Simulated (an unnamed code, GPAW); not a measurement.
# NiO2 (model structure) sheet: optical absorption, part 2 of 2

Wanted: the polarisability per area and the absorbance of a NiO2 (model structure) sheet. The cell was made here by substitution or stacking, whether or not such a phase is known. The cell is first relaxed with the unnamed code.

GPAW 26.7.0; DFT, PBE, plane-wave PAW (GPAW data sets), scalar-relativistic, RPA, optical limit.

So far: The starting structure; Relaxation.

### Step 3. Ground state

First the ground state: is it a metal or has it a gap?

This step: DFT, PBE, plane-wave PAW (GPAW data sets), scalar-relativistic, ground state (GPAW 26.7.0).

The cell differs from the one that the last finished run ended in (c 27.528 → 18.360 Å).

Input file gs.py:

```python
from ase import Atoms
from ase.dft.bandgap import bandgap
from gpaw import GPAW, PW, FermiDirac

atoms = Atoms(['Ni', 'O', 'O'],
              cell=[[2.820346039302, -0.000000000029, 0.000000000000],
                    [1.410173019676, 2.442491317484, 0.000000000000],
                    [0.000000000000, 0.000000000000, 18.360152070000]],
              scaled_positions=[[0.333333333333, 0.333333333333, 0.500000000000],
                                [1.000000000000, 0.000000000000, 0.551318638800],
                                [0.666666666667, 0.666666666667, 0.448681361200]],
              pbc=[True, True, False])
atoms.set_initial_magnetic_moments([1.0, 0.0, 0.0])
atoms.calc = GPAW(mode=PW(400), xc='PBE', kpts={'size': (9, 9, 1), 'gamma': True},
                  occupations=FermiDirac(0.05), maxiter=150, txt='gs.txt')
print('energy (eV)', atoms.get_potential_energy())
print('Fermi level (eV)', atoms.calc.get_fermi_level())
print('valence electrons', atoms.calc.get_number_of_electrons())
print('gap (eV)', bandgap(atoms.calc, output=None)[0])
print('direct gap (eV)', bandgap(atoms.calc, direct=True, output=None)[0])
print('moments', atoms.get_magnetic_moments().round(3).tolist())
atoms.calc.write('gs.gpw')
```

The run is started by

```bash
$ OMP_NUM_THREADS=1 python gs.py
```

Numbers of over 12 decimals in the logs are rounded to 6 here.

What it wrote:

```text
__  _  _
 | _ |_)|_||  |
 |__||  | ||/\| - 26.7.0

Versions:
  Python: 3.12.14
  ASE:    3.29.0
  Numpy:  2.5.5
  Scipy:  1.18.1
  Libxc:  7.0.0

Input parameters:
  mode=PW(ecut=400.0),
  kpts=MonkhorstPack(size=(9, 9, 1), gamma=True),
  maxiter=150,
  occupations=Occupations(name='fermi-dirac', width=0.05, fixmagmom=False),
  xc=XC(name='PBE')

Diagonalizing LCAO Hamiltonian
Converting LCAO to pw mode

          O
       Ni
           O

Atoms  # Å, Bohr magnetons
|   | symbol |        x |         y |         z |    initial magnetic moments |
| 0 |     Ni | 1.410173 |  0.814164 |  9.180076 | ( 0.0000,  0.0000,  1.0000) |
| 1 |      O | 2.820346 | -0.000000 | 10.122294 | ( 0.0000,  0.0000,  0.0000) |
| 2 |      O | 2.820346 |  1.628328 |  8.237858 | ( 0.0000,  0.0000,  0.0000) |

Unit cell  # Å
| periodic |        x |         y |         z |   lengths |    angles |
|      yes | 2.820346 | -0.000000 |  0.000000 |  2.820346 | 90.000000 |
|      yes | 1.410173 |  2.442491 |  0.000000 |  2.820346 | 90.000000 |
|       no | 0.000000 |  0.000000 | 18.360152 | 18.360152 | 60.000000 |

Number of symmetries: 6
Symmetry operations  # r_c * U_cc + t_c -> r_c
|   | kind |            matrix            |
| 0 |  E   |  1, 0, 0,  0, 1, 0,  0, 0, 1 |
| 1 |  σ   |  1,-1, 0,  0,-1, 0,  0, 0, 1 |
| 2 |  σ   |  0, 1, 0,  1, 0, 0,  0, 0, 1 |
| 3 |  C3  |  0,-1, 0,  1,-1, 0,  0, 0, 1 |
| 4 |  C3  | -1, 1, 0, -1, 0, 0,  0, 0, 1 |
| 5 |  σ   | -1, 0, 0, -1, 1, 0,  0, 0, 1 |

BZ-sampling:
  Number of BZ points: 81
  Number of IBZ points: 12

  Monkhorst-Pack size: [9, 9, 1]
  Monkhorst-Pack shift: [0, 0, 0]

K-points  # in reciprocal-cell coordinates
|     |                                coordinates |     weight |
|   0 | (  0.00000000,   0.00000000,   0.00000000) | 0.01234568 |
|   1 | (  0.11111111,   0.11111111,   0.00000000) | 0.07407407 |
|   2 | (  0.22222222,   0.11111111,   0.00000000) | 0.07407407 |
|   3 | (  0.22222222,   0.22222222,   0.00000000) | 0.07407407 |
|   4 | (  0.33333333,  -0.33333333,   0.00000000) | 0.02469136 |
|   5 | (  0.33333333,   0.22222222,   0.00000000) | 0.14814815 |
|   6 | (  0.33333333,   0.33333333,   0.00000000) | 0.07407407 |
|   7 | (  0.44444444,  -0.22222222,   0.00000000) | 0.14814815 |
|   8 | (  0.44444444,  -0.11111111,   0.00000000) | 0.07407407 |
|   9 | (  0.44444444,   0.22222222,   0.00000000) | 0.07407407 |
| ... |                                            |            |
|  11 | (  0.44444444,   0.44444444,   0.00000000) | 0.07407407 |

Plane wave coefficients: 2324
Cutoff: 400.0 eV

Spin-components: 2 (collinear spins)
Bands:           20
Projectors:      16
Spin-degeneracy: 1
Datatype:        complex128

Parallelization:
  kpt:    1
  domain: 1
  band:   1

Density:
  Valence electrons: 28.0
  Components: 2
  Grid points: [14 14 90]
  Charge: 0.0  # |e|

Potential:
  Grid points: [14 14 90]

species:
  Ni:
    name:    Nickel
    id:
    Z:       28.0
    valence: 16
    core:    12
    charge:  0.0  # [|e|]
    compensation charges:
      type: gauss
      rc: 0.36  # [Å]
      lmax: 2
    cutoffs:
      filter: 2.14  # [Å]
      core: 1.98  # [Å]
    projectors
    | kind |    occ | energy [eV] | rcut [Å] |
    |   4s |  2.000 |      -5.642 |    1.164 |
    |   3p |  6.000 |     -71.394 |    1.207 |
    |   4p |  0.000 |      -1.226 |    1.207 |
    |   3d |  8.000 |      -8.875 |    1.138 |
    |    s |        |      21.570 |    1.164 |
    |    d |        |      18.337 |    1.138 |

    Using partial waves for Ni as LCAO basis

  O:
    name:    Oxygen
    id:
    Z:       8.0
    valence: 6
    core:    2
    charge:  0.0  # [|e|]
    compensation charges:
      type: gauss
      rc: 0.21  # [Å]
      lmax: 2
    cutoffs:
      filter: 1.17  # [Å]
      core: 0.83  # [Å]
    projectors
    | kind |    occ | energy [eV] | rcut [Å] |
    |   2s |  2.000 |     -23.961 |    0.688 |
    |   2p |  4.000 |      -9.029 |    0.598 |
    |    s |        |       3.251 |    0.688 |
    |    p |        |      18.182 |    0.598 |
    |    d |        |       0.000 |    0.619 |

    Using partial waves for O as LCAO basis

Reference energy: -45449.703050  # eV

eigensolver:
  PPCG
  Converge bands: occupied
  niter=2

density mixing:
  MSR1-Mixer
  Pratt-step length: 0.05
  Maximum mixing coefficient: 0.75
  Old densities: 10
  SVD Regularization: 0.005
  Good broyden scale: 1.0
  Trust region scale: 1.0
  Backstep threshold: 4.0
  History deletion threshold: 6.0
  Fourier metric: weight=20.0, sigma=0.015

occupation numbers:
  Fermi-Dirac:
    width: 0.0500  # eV

poisson solver:
  ecut: 3200.0  # eV

xc functional:
  name: PBE with 2 nearest neighbor stencil

convergence criteria:
- Maximum [total energy] change in last 3 cyles: 0.0005 eV / valence electron
- Maximum integral of absolute [dens]ity change: 0.0001 electrons / valence electron
- Maximum integral of absolute [eigenst]ate change: 4e-08 eV^2 / valence electron
maximum number of iterations: 150

SCF iterations
|iter     |      energy | eigst |  dens |  magmom |
|iter:   1||  -16.614386 | +0.24 |       |  +1.0003|
|iter:   2||  -16.151124 | -1.21 | -0.95 |  +0.9503|
|iter:   3||  -15.880413 | -1.47 | -1.04 |  +0.6930|
|iter:   4||  -15.933101 | -2.41 | -1.27 |  +0.2865|
|iter:   5||  -15.938926 | -2.55 | -1.59 |  +0.0554|
|iter:   6||  -15.945208c| -3.07 | -2.04 |  -0.0148|
|iter:   7||  -15.944121c| -2.96 | -2.21 |  -0.0133|
|iter:   8||  -15.943872c| -3.66 | -2.32 |  -0.0084|
|iter:   9||  -15.944129c| -4.57 | -2.92 |  -0.0019|
|iter:  10||  -15.944150c| -5.25 | -3.35 |  +0.0002|
|iter:  11||  -15.944150c| -6.30 | -3.96 |  +0.0002|
|iter:  12||  -15.944151c| -7.09 | -4.42c|  +0.0001|
|iter:  13||  -15.944151c| -7.55c| -4.86c|  +0.0000|

Converged in 13 steps
Energy contributions relative to reference atoms: (reference = -45449.703050)

Energy contributions:
  Kinetic:          -0.304966
  Coulomb:           2.717274
  Zero:             -0.149901
  External:          0.000000
  Xc:              -18.206558
  Entropy:          -0.000000
  Spinorbit:         0.000000
  ----------------------------
  Free energy:     -15.944151
  Extrapolated:    -15.944151

dipole moment: (-13.370894, -7.719689, 0.000009)  # |e|*Ang

Total magnetic moment: (0.000000, 0.000000, 0.000009)

Local magnetic moments
|        x |        y |         z |
| 0.000000 | 0.000000 | -0.000009 |  # Ni   0
| 0.000000 | 0.000000 |  0.000009 |  # O    1
| 0.000000 | 0.000000 |  0.000004 |  # O    2

Fermi level: -4.605
Eigenvalues  # (at kpt = [0.000, 0.000, 0.000])
| band index |      eig [eV] | occ [0-1] |      eig [eV] | occ [0-1] |
|          0 |       -69.757 |     1.000 |       -69.757 |     1.000 |
|        ... |               |           |               |           |
|          6 |       -10.544 |     1.000 |       -10.544 |     1.000 |
|          7 |       -10.502 |     1.000 |       -10.502 |     1.000 |
|          8 |        -7.217 |     1.000 |        -7.217 |     1.000 |
|          9 |        -7.215 |     1.000 |        -7.215 |     1.000 |
|         10 |        -6.448 |     1.000 |        -6.448 |     1.000 |
|         11 |        -6.179 |     1.000 |        -6.179 |     1.000 |
|         12 |        -6.178 |     1.000 |        -6.178 |     1.000 |
|         13 |        -5.366 |     1.000 |        -5.366 |     1.000 |
|         14 |        -2.827 |     0.000 |        -2.827 |     0.000 |
|         15 |        -2.826 |     0.000 |        -2.826 |     0.000 |
|         16 |         1.786 |     0.000 |         1.786 |     0.000 |
|         17 |         2.351 |     0.000 |         2.351 |     0.000 |
|         18 |         2.666 |     0.000 |         2.666 |     0.000 |
|         19 |         3.881 |     0.000 |         3.881 |     0.000 |

Gap: 1.378 eV
Transition (v -> c):
  (s=0, k=1, n=13, [0.11, 0.11, 0.00]) -> (s=1, k=3, n=14, [0.22, 0.22, 0.00])
Direct/indirect transitions are different
Direct gap: 1.512 eV
Transition at: (s=0->1, k=3, n=13, [0.22, 0.22, 0.00])
vacuum-level: 2.765  # V

--- standard output ---
energy (eV) -15.944151
Fermi level (eV) -4.605144
valence electrons 28.0
gap (eV) 1.378357
direct gap (eV) 1.511917
moments [-0.0, 0.0, 0.0]
```

Read-outs, printed or worked out from the files:

| Property | Result |
| --- | --- |
| energy | -15.94 eV |
| Fermi energy | -4.605 eV |
| gap on the k-mesh | 1.378 eV |
| direct gap on the mesh | 1.512 eV |
| electrons | 28 |

There is a gap, 1.38 eV on this mesh (points off the mesh can give less), so no carriers' term is needed.

### Step 4. Bands for the response

The response needs many more empty bands than the density does.

This step: DFT, PBE, plane-wave PAW (GPAW data sets), scalar-relativistic, bands at fixed density (GPAW 26.7.0).

Input file nscf.py:

```python
from ase.dft.bandgap import bandgap
from gpaw import GPAW, FermiDirac

calc = GPAW('gs.gpw').fixed_density(kpts={'size': (26, 26, 1), 'gamma': True}, nbands=48, convergence={'bands': 42},
                                    occupations=FermiDirac(0.001), txt='nscf.txt')
print('gap (eV)', bandgap(calc, output=None)[0])
print('direct gap (eV)', bandgap(calc, direct=True, output=None)[0])
print('top band over the Fermi level (eV)', min(calc.get_eigenvalues(kpt=k)[41] for k in range(len(calc.get_ibz_k_points()))) - calc.get_fermi_level())
calc.write('full.gpw', mode='all')
```

The run is started by

```bash
$ OMP_NUM_THREADS=1 python nscf.py
```

What it wrote:

```text
Diagonalizing LCAO Hamiltonian
Converting LCAO to pw mode
convergence criteria:
- Maximum integral of absolute [eigenst]ate change: 4e-08 eV^2 / valence electron
maximum number of iterations: 150

SCF iterations
|iter     |      energy | eigst |  dens |  magmom |
|iter:   1||             | +3.32 |       |  +0.0000|
|iter:   2||             | +2.11 |       |  +0.0000|
|iter:   3||             | +1.33 |       |  +0.0000|
|iter:   4||             | +0.41 |       |  +0.0000|
|iter:   5||             | -0.42 |       |  +0.0000|
|iter:   6||             | -1.26 |       |  +0.0000|
|iter:   7||             | -1.98 |       |  +0.0000|
|iter:   8||             | -2.67 |       |  +0.0000|
|iter:   9||             | -3.25 |       |  +0.0000|
|iter:  10||             | -3.74 |       |  +0.0000|
|iter:  11||             | -4.19 |       |  +0.0000|
|iter:  12||             | -4.65 |       |  +0.0000|
|iter:  13||             | -5.09 |       |  +0.0000|
|iter:  14||             | -5.53 |       |  +0.0000|
|iter:  15||             | -5.93 |       |  +0.0000|
|iter:  16||             | -6.30 |       |  +0.0000|
|iter:  17||             | -6.66 |       |  +0.0000|
|iter:  18||             | -6.98 |       |  +0.0000|
|iter:  19||             | -7.23 |       |  +0.0000|
|iter:  20||             | -7.36 |       |  +0.0000|
|iter:  21||             | -7.53c|       |  +0.0000|
SCF steps: 21
  __  _  _
 | _ |_)|_||  |
 |__||  | ||/\| - 26.7.0

Versions:
  Python: 3.12.14
  ASE:    3.29.0
  Numpy:  2.5.5
  Scipy:  1.18.1
  Libxc:  7.0.0

Input parameters:
  mode=PW(ecut=400.0),
  convergence={'bands': 42},
  gpts=array([14, 14, 90]),
  kpts=MonkhorstPack(size=(26, 26, 1), gamma=True),
  maxiter=150,
  nbands=48,
  occupations=Occupations(name='fermi-dirac', width=0.001, fixmagmom=False),
  parallel={},
  xc=XC(name='PBE')

--- standard output ---
gap (eV) 1.311175
direct gap (eV) 1.509512
top band over the Fermi level (eV) 22.296414
```

This step gave:

- gap on the k-mesh: 1.311 eV
- direct gap on the mesh: 1.510 eV

### Step 5. Dielectric function, RPA

Transitions between filled and empty bands, summed over the zone, give the optical response, so mesh, band count and broadening shape it.

The induced potential is part of this response.

This step: DFT, PBE, plane-wave PAW (GPAW data sets), scalar-relativistic, RPA, optical limit (GPAW 26.7.0).

Input file df.py:

```python
from gpaw.response.df import DielectricFunction

df = DielectricFunction('full.gpw', frequencies={'type': 'nonlinear', 'domega0': 0.03, 'omega2': 8},
                        ecut=50,
                        eta=0.05,
                        nbands=42,
                        truncation='2D',
                        txt='df.txt')
for direction in ['x', 'z']:
    df.get_polarizability(xc='RPA', direction=direction, filename=f'df_{direction}.csv')
```

The run is started by

```bash
$ OMP_NUM_THREADS=1 python df.py
```

What it wrote:

```text
Using integrator: PointIntegrator
NonLinearFrequencyDescriptor(from 0.000 to 97.120 eV, 538 points)
Nonperiodic BCs:  [False False  True]
Using integrator: PointIntegrator
NonLinearFrequencyDescriptor(from 0.000 to 97.120 eV, 538 points)
Nonperiodic BCs:  [False False  True]

Calculating chi0 body with:
    Ground state adapter containing:
    Number of spins: 2
    Number of kpoints: 676
    Number of irreducible kpoints: 70
    Number of completely occupied states: 14
    Number of partially occupied states: 14

    Linear response parametrization:
    q_c: [0.0, 0.0, 0.0]
    Number of frequency points: 538
    Planewave cutoff: 50.0
    Number of bands: 42
    Number of planewaves: 111
    Broadening (eta): 0.05

Integrating chi0 body.

Symmetries of q_c:
    Direct symmetries (Uq -> q): 6
    Indirect symmetries (TUq -> q): 6
In total 12 allowed symmetries.

70 groups of equivalent kpoints. 89.644970% reduction.

Integral kind: spectral function

Calculating chi0 optical extensions with:
    Ground state adapter containing:
    Number of spins: 2
    Number of kpoints: 676
    Number of irreducible kpoints: 70
    Number of completely occupied states: 14
    Number of partially occupied states: 14

    Linear response parametrization:
    Number of frequency points: 538
    Planewave cutoff: 50.0
    Number of bands: 42
    Number of planewaves: 111
    Broadening (eta): 0.05
Integrating chi0 head and wings.

Symmetries of q_c:
    Direct symmetries (Uq -> q): 6
    Indirect symmetries (TUq -> q): 6
In total 12 allowed symmetries.

70 groups of equivalent kpoints. 89.644970% reduction.

Integral kind: spectral function wings
```

Numbers from this step:

* static polarisability along x: 4.495 Å

The absorbance of the free sheet, E ∥ x has structure finer than the step of the table below, so its rows give means over 0.5 eV, whole bins alone (the curve runs from 0 to 22.2 eV). Peaks (eV: height): 2.24: 15.2, 4.07: 11.1, 5.22: 7.38, 6.99: 5.43, 16.75: 9.22.

Sum at mesh points, not converged in k; values under the direct gap are tails of Lorentzian lines. The absorbance of the free sheet, E ∥ x by photon energy; means over each step:

photon energy (eV), absorbance of the free sheet, E ∥ x (%) and a bar:
```
      0.5        0.0 
      1.0        0.1 
      1.5        1.6 ####
      2.0        9.5 ##########################
      2.5       10.9 ##############################
      3.0        8.4 #######################
      3.5        5.8 ################
      4.0        7.8 #####################
      4.5        5.0 ##############
      5.0        4.8 #############
      5.5        3.8 ##########
      6.0        3.3 #########
      6.5        2.8 ########
      7.0        4.0 ###########
      7.5        1.3 ###
      8.0        1.1 ###
      8.5        0.9 ##
      9.0        1.0 ###
      9.5        0.9 ##
     10.0        1.0 ###
     10.5        2.1 ######
     11.0        1.7 #####
     11.5        1.6 ####
     12.0        1.8 #####
     12.5        2.7 #######
     13.0        2.9 ########
     13.5        2.8 ########
     14.0        3.2 #########
     14.5        3.9 ###########
     15.0        4.3 ############
     15.5        5.1 ##############
     16.0        6.2 #################
     16.5        7.7 #####################
     17.0        7.9 ######################
     17.5        7.3 ####################
     18.0        6.5 ##################
     18.5        6.0 #################
     19.0        5.9 ################
     19.5        5.8 ################
     20.0        6.0 #################
     20.5        6.1 #################
     21.0        6.1 #################
     21.5        6.3 #################
```

The Im polarisability per area has structure finer than the step of the table below, so its rows give means over 0.5 eV, whole bins alone (the curve runs from 0 to 22.2 eV). Peaks (eV: height): E ∥ x 2.24: 12.7, 4.07: 4.82; E ∥ z 2.78: 0.145, 5.22: 0.0776, 10.03: 0.539, 21.62: 0.201.

Sum at mesh points, not converged in k; values under the direct gap are tails of Lorentzian lines. The Im polarisability per area by photon energy; means over each step:

```csv
photon energy (eV),E ∥ x (Å),E ∥ z (Å)
0.5,0.0424,4.0e-4
1.0,0.137,0.00116
1.5,1.59,0.0120
2.0,8.24,0.0503
2.5,7.84,0.0951
3.0,4.90,0.0842
3.5,2.80,0.0290
4.0,3.31,0.0178
4.5,1.87,0.00463
5.0,1.58,0.0403
5.5,1.14,0.0266
6.0,0.880,0.0398
6.5,0.689,0.0245
7.0,0.944,0.0162
7.5,0.268,0.0126
8.0,0.217,0.0238
8.5,0.160,0.0453
9.0,0.177,0.0543
9.5,0.146,0.171
10.0,0.156,0.431
10.5,0.315,0.140
11.0,0.243,0.121
11.5,0.216,0.123
12.0,0.239,0.0948
12.5,0.353,0.0665
13.0,0.360,0.0804
13.5,0.332,0.0851
14.0,0.368,0.0830
14.5,0.444,0.0946
15.0,0.467,0.106
15.5,0.548,0.114
16.0,0.645,0.114
16.5,0.795,0.116
17.0,0.799,0.116
17.5,0.709,0.108
18.0,0.608,0.117
18.5,0.546,0.0911
19.0,0.517,0.115
19.5,0.498,0.136
20.0,0.504,0.143
20.5,0.495,0.160
21.0,0.487,0.147
21.5,0.488,0.172
```

### Step 6. What came out

```yaml
static_polarisability_along_x: 4.49 Å
```

In words: At this level (PBE, RPA) the NiO2 sheet has a static in-plane polarisability of 4.49 Å and absorbs 15.1 % of green light at normal incidence. On the mesh the gap is 1.31 eV and the least direct gap 1.51 eV, so on this mesh the band edges lie at different points. Excitons and phonon-assisted transitions are missing; PBE gaps are as a rule too small, which pulls the onset down and the polarisability up. The magnetic state comes from one start and need not be the lowest. The curves end at 22 eV, about where the summed bands run out. GPAW gives the polarisability directly, with the Coulomb interaction cut off across the sheet. The mesh misses the corner K of the hexagonal zone, so gaps read from it can be too wide where band edges lie there. In this version of GPAW the matrix elements of the optical limit are incomplete, which can lower ε − 1 by up to a tenth where first-row anions or d states rule, and shift it by more in d metals. The sum runs over mesh points 0.10 Å⁻¹ apart with no interpolation, so peaks are partly noise of the mesh and static values carry its error. Besides steps told in other documents, this task had 1 step that the program refused or didn't finish; those not told in a step above aren't shown.

[Machine, clock and banner lines and Python warnings are left out of the logs.]

[Logs are printed without paths, hosts, clocks, repeated set-up lines and the standing remarks that a program may print on its own settings, such as how far it seeks lower states.]

[Hosts, paths, dates, database ids (printed as entryN), source tags and the programs' standing remarks are cut or masked in the printed files.]
